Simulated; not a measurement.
# V_Li in LiF (Fm-3m), charge +1, part 2 of 2

One charge state (+1) of a vacancy in LiF (Fm-3m), run in a cell of 54 host atoms with 1 Li taken out.

Plane-wave PAW DFT, PBEsol; relaxation and single points of a defect supercell at fixed charge in a uniform background.

So far: The structure; Relaxation, PBEsol.

### 3. Levels and charges at this geometry

Level of this step: plane-wave PAW DFT, PBEsol; single point of a charged defect supercell on the structure relaxed with PBEsol; PAW set soft_1.

Defect states can disperse in a cell of this size, so the energy is taken again at a 2×2×2 shifted mesh, on the relaxed structure. This run also reports how far each state near the gap is spread.

The sampling is now a 2×2×2 shifted mesh.

Input file qp1.point/input.yaml:

```yaml
crystal:
  checkpoint: "../qp1.relax_smeared.run"
  host: checkpoint
total_charge: 1
basis:
  ecutwfc: 420
  xc_grid: 2
hamiltonian:
  xc: pbesol
  pseudopotentials: { kind: paw, paw: { folder: soft_1 }, xc_functional: pbe }
kpoints:
  mp_grid: { grid: [2, 2, 2], shift: [0.5, 0.5, 0.5] }
scf:
  occupations: { method: fermi_dirac, width: 0.01 }
  max_iter: 60
output:
  forces: true
  eigenvalues: true
  charged_corrections:
    epsilon: 2.09
    static_epsilon: 9.46
    defect_position: [0.666667, 0.666667, 0.333333]
  eigenstates: { localisation: true }
  populations: true
  band_densities: [{ bands: [v1, v1] }, { bands: [c1, c1] }]
  write_density: true
  write_potential: true
  volumetric_format: npy
  elf: true
checkpoint:
  read: "../qp1.relax_smeared.run"
  write: "../qp1.point.run"
  compress: false
  write_wavefunctions: false
  write_every: 100000
```

Launch:

```bash
> dft run input.yaml --threads 4 --pin off --max-ram 7536MiB --backend cpu --events-out ev --progress --plain --runs-dir out
```

Numbers of over 12 decimals in the logs are rounded to 6 here.

Output:

```text
[...]
crystal.checkpoint: the structure is that of <dir>, a `relax` run, at its step 5: its result, under pbesol at a charge of 1 e; 53 atoms read, 0 with a starting moment; crystal.structure_sha256 for this input is
[...]
Crystal: 53 atoms, lattice volume = 396.226 Å³
Basis set: ecut = 420 eV, 7799 PW (Γ), exchange–correlation on 120×120×120 points (8 copies of the dense FFT grid, shifted against one another)
Bands: 186, of which v1, the nominal top of the filled ones, is band 133 counted from 1 (132 counted from 0)
Symmetry: 1 space group operations
[...]
k-points: 4 of 8 (time reversal used)
[...]
Stability of the state it starts from, as read at its close in the unpolarized treatment: not read negative (Ritz values of 1 − χ₀K, real part plus size of imaginary part, from 1.1 to 1.1, by its mixing steps under no symmetry)
[...]
iter 1 solved again at ethr=1.92e-5 eV; its pass at ethr=3.10e-3 eV (dr2=5.10e-2 eV) is discarded
[...]
SCF iter   6: F=-26967.992004 eV  HF=-26967.992004 eV  |F-HF|=3.34e-9  |Δ(HF+E_count)|=   6.97e-8  Δρ=3.71e-6  dr2=3.95e-8  ethr=3.76e-11  ⟨swp⟩=18.2  Hψ=5411  notcnv=0
SCF 1 converged in 6 iterations: F = -26967.992004 eV  dr2 = 3.95e-8
[...]
SCF converged after 6 iterations
Free energy (F): -26967.992004 eV
[...]
Internal energy: -26967.976552 eV  (E = F + TS)
E sigma→0 (E₀):  -26967.984278 eV
Entropy (-TS):   -0.015452 eV (-0.292 meV/atom)
Fermi energy:    1.444786 eV
[...]
--- Forces (eV/Å), atoms counted from 1 ---
  atom   1  Li    -0.00897243    -0.00940594     0.01581193
  atom   2  F     -0.00452254    -0.00376709    -0.00192114
  [... 6 atoms left out ...]
  atom   9  Li     0.00052964    -0.00164629    -0.00073368
  [... 11 atoms left out ...]
  atom  21  Li    -0.00073771     0.00078207    -0.00022270
  [... 6 atoms left out ...]
  atom  28  F     -0.00310544    -0.00342716     0.02443603
  [... 3 atoms left out ...]
  atom  32  F     -0.00353226     0.02277762    -0.00283632
  [... 1 atom left out ...]
  atom  34  F     -0.02108269     0.00331506     0.00310666
  atom  35  Li    -0.00111490    -0.00058275     0.00020986
  [... 8 atoms left out ...]
  atom  44  F      0.02160651    -0.00249335    -0.00241833
  [... 1 atom left out ...]
  atom  46  F      0.00323837    -0.02104179     0.00365883
  atom  47  Li     0.00017795    -0.00017082    -0.00015778
  [... 2 atoms left out ...]
  atom  50  F      0.00317478     0.00352281    -0.02233876
  [... 3 atoms left out ...]
  max |Σ_I F_I| component: 3.65e-5 eV/Å
--- Charged-cell corrections in eV (Makov–Payne, q = +1.000 e, ε = 2.090 of the electrons, 9.460 with the ions) ---
[...]
E_corr1          = +1.354672  (monopole, q²α_M/2εL)
  F Makov-Payne    = n/a  (the rows are of the electrons' constant alone; dft place-levels tells what screens the charge)
[...]
--- Band table (eV) ---
[...]
[... further k-points left out ...]
--- Löwdin populations: 53 sites ---
  site symbol       q [e]
     0     Li      2.2166
     1      F      7.6657
  [... 6 atoms left out ...]
     8     Li      2.2135
  [... 11 atoms left out ...]
    20     Li      2.2135
  [... 6 atoms left out ...]
    27      F      7.6247
  [... 3 atoms left out ...]
    31      F      7.6246
  [... 1 atom left out ...]
    33      F      7.6245
    34     Li      2.2135
  [... 8 atoms left out ...]
    43      F      7.6245
  [... 1 atom left out ...]
    45      F      7.6244
    46     Li      2.2135
  [... 2 atoms left out ...]
    49      F      7.6245
  [... 3 atoms left out ...]
  spilling = 0.005421 (of n_electrons = 266.000000)
--- Band densities, each state counted as filled ---
  window                                       electrons  max residual (eV)  cut levels
  bands: [v1, v1]                               2.000000             6.1e-9           1
  bands: [c1, c1]                               2.000000             6.5e-9           1
```

Wall time 14 s (4 threads of Intel Xeon Platinum 8488C (Sapphire Rapids), shared host); peak memory 1.7 GiB; 49 s of CPU time.

The column dr2 measures how far the density is from self-consistency, as an energy; F and HF (Harris–Foulkes) agree once it is small.

Under PBEsol at a 2×2×2 shifted mesh the largest force component on this structure is 0.02 eV/Å.

States next to the filling edge at the first k-point, on the run's own zero (eigenstates.tsv). The participation number counts the atoms that a state is spread over, of 53; bands count from 0.

```
spin  band  energy (eV)  occupation  participation  largest share on  share
both   128        1.294        2.00           21.9                F6   0.10
both   129        1.296        2.00           20.6               F44   0.07
both   130        1.382        2.00           13.2               F28   0.15
both   131        1.382        2.00           13.2               F34   0.16
both   132        1.457        0.45           24.0               F50   0.07
both   133        1.457        0.45           24.0               F46   0.08
both   134       11.751        0.00           52.8                F6   0.02
both   135       12.685        0.00           49.4               F10   0.03
both   136       12.957        0.00           44.0               Li5   0.04
both   137       13.088        0.00           42.4                F6   0.05
both   138       13.102        0.00           42.9               F10   0.03
```

Valence electrons by atom (Löwdin), nearest atoms first, with the excess over far atoms of the same element, which can also hold differences between inequivalent host sites (the log counts sites from 0):

```
atom  distance from the centre (Å)  electrons  excess
 F46                          2.01      7.624  -0.049
 F34                          2.01      7.624  -0.049
 F28                          2.01      7.625  -0.049
 F50                          2.02      7.624  -0.049
 F44                          2.02      7.624  -0.049
 F32                          2.02      7.625  -0.049
Li47                          2.68      2.213  -0.002
Li35                          2.69      2.213  -0.002
```

Electrostatic potential energy in the ac plane at fractional y = 0.667, through the centre, with atoms of Li within 0.45 Å of it. With pseudopotentials it is smooth inside the atoms' cores, unlike the true potential.

Values in eV, 12 rows by 16 columns, each cell a mean:
```
-17  -4   7   8   1 -16 -13   4   8   5  -9 -16  -1   7   6  -4
  6   6   8   8   8   6   5   7   8   8   7   6   6   8   8   7
  5   8   8   6   3   4   7   8   7   4   3   7   8   8   4   1
-20   1   8   5 -11 -23  -6   7   7  -6 -24 -11   5   7   0 -21
-19  -7   6   8   1 -17 -16   3   8   4 -13 -19  -1   7   7  -5
  5   5   7   8   8   6   4   7   9   9   8   5   6   8   8   7
  5   8   8   6   2   3   7   9  10  11  11  10   9   8   4   1
-18   2   8   5 -12 -25  -7   7  10  11  11  11  11   8  -1 -22
-19  -5   7   8   2 -15 -15   3   9  11  11  11  11  10   7  -6
  5   5   7   8   8   6   5   6   8   9  10  11  11  10   9   7
  5   8   8   6   1   3   7   8   7   2   1   7   9   8   4  -1
-20   1   8   5 -14 -24  -5   7   7  -6 -25 -15   4   7  -1 -23
```
Columns run along a (8.2 Å; values clipped at the 3rd and 97th percentile), rows up along c (8.2 Å). Atoms in or near the plane, at fractional coordinates: Li at (0.99, 0.01), Li at (0.99, 0.33), Li at (0.00, 0.67), Li at (0.33, 0.00), Li at (0.34, 0.33), Li at (0.34, 0.66), Li at (0.67, 0.00), Li at (0.67, 0.66).

Valence density in the ac plane at fractional y = 0.667, through the centre, with atoms of Li within 0.45 Å of it. It is the smooth field of the valence electrons, not physical close to the nuclei.

Ten steps, logarithmic in the rise over the least value, from '0' (0.0 e/Å³) to '9' (8.0 e/Å³), each cell a mean:
```
86211138961111488411126
43111113541111134211111
11111211111112111111211
11111111111111111111111
11211111112111111221111
21111122112111321121124
84111158621113785111158
97211159961112798211138
87211127861111488411115
33111212431111124211211
11111211111111111111111
11111111111111111111111
11211111111100000111111
41111146411100000111146
84111169841100000001159
97211148961100000001138
65211114651111000001113
11111211111111100001111
11111111111111110101111
11211111111111111111111
11221122112111321111123
62111157511113774111158
96111169941112898211159
```
Columns run along a (8.2 Å), rows up along c (8.2 Å). Atoms in or near the plane, at fractional coordinates: Li at (0.99, 0.01), Li at (0.99, 0.33), Li at (0.00, 0.67), Li at (0.33, 0.00), Li at (0.34, 0.33), Li at (0.34, 0.66), Li at (0.67, 0.00), Li at (0.67, 0.66).

ELF in the ac plane at fractional y = 0.667, through the centre, with atoms of Li within 0.45 Å of it. It is the smooth field of the valence electrons, not physical close to the nuclei.

Ten even steps from '_' (0.00) to '@' (0.96), each cell a mean:
```
%%==__________**@@--________..##%%..________--
..______....____....____....____..____....____
________..::..__________..::____________::..__
____..____....____..______..______..____....__
__..::..__________..::..__________::..________
____....____________....__________..::..____..
**..________--##==__________**##::________..%%
@@++________::@@@@--________++@@##__________##
**==__________==##==________..**##..________::
________..::____..______....____..____..::..__
________..::..__________....____________....__
__....____________....____________..__________
__..::..__________......__________....________
..__....____..--..__....____________..____..--
##..________--@@##..______________________::@@
@@++________..##@@==________________________##
==::____....__..==::__________________________
________..::..__________....____________....__
__________....____________..____________....__
__......__________....____________....________
____::..__________..::..__________....________
--____..____--++::__....____++**..__..____::##
@@--________==@@%%..________**@@##________::@@
```
Columns run along a (8.2 Å), rows up along c (8.2 Å). Atoms in or near the plane, at fractional coordinates: Li at (0.99, 0.01), Li at (0.99, 0.33), Li at (0.00, 0.67), Li at (0.33, 0.00), Li at (0.34, 0.33), Li at (0.34, 0.66), Li at (0.67, 0.00), Li at (0.67, 0.66).

From the caveats of place-levels on the PBEsol run of this state at a 2×2×2 shifted mesh, each cut to its opening words:

- charge +1: it parts from the run at its places by a charge that spreads by about 2.9 Å along one vector (1.2 Å or more is wide), by its potential at epsilon 2.09, taken [...]
- charge +1: its alignment with the host at atomic sites is doubtful: the cell is too small to show whether the defect's potential has decayed: take a larger one

### 4. Summary of results

| Quantity | Value |
| --- | --- |
| charge | +1 |
| total moment | none, the run has no spin polarisation |
| energy over the lowest state of this charge, uncorrected | 0.05 eV |
| energy gained in the first finished relaxation of this state as set up | 0.50 eV, from the randomly displaced start |
| largest displacement from the ideal sites | 0.07 Å |
| atoms nearest to the centre | F 2.01, F 2.01, F 2.01, F 2.02, F 2.02, F 2.02 Å |
| states at the filling edge | filled in part |

At charge +1 the cell relaxes by 0.50 eV from its start (a figure that depends in part on that start) in its first finished relaxation; after the last one (PBEsol) atoms stand up to 0.07 Å from the ideal sites. place-levels (PBEsol) holds charge +1 at 2 μB (lowest) and 0 μB (0.03 eV over the lowest), and puts (+1/0) at 0.00 eV (with band filling) above the valence top, with a gap of 9.93 eV. Another run of this charge, with another spin or start, lies 0.05 eV lower under PBEsol at a 2×2×2 shifted mesh, a margin that sampling or further relaxation can turn. The energy fell by 0.498 eV from the randomly displaced start; against the sites as typed, F28 ends farthest off, by 0.07 Å, once the mean shift is taken out. Under PBEsol at a 2×2×2 shifted mesh, some levels at the filling edge are filled in part, under a smearing of 0.01 eV. Fixed occupations did not converge here, and a width of 0.01 eV did. Limits: the images are only 8.2 Å apart; PBEsol makes the gap too small and tends to spread out bound carriers.

[Logs are printed without paths, hosts, clocks, repeated set-up lines and the standing remarks that a program may print on its own settings, such as how far it seeks lower states.]

[Hosts, paths, dates, database ids (printed as entryN), source tags and the programs' standing remarks are cut or masked in the printed files.]

[A defect's name tells the site on which it was built; relaxed atoms can leave that site.]

[For some hosts the program warned that the k-mesh of the response run may be too coarse for force constants and the static dielectric constant; such warnings are not shown here.]
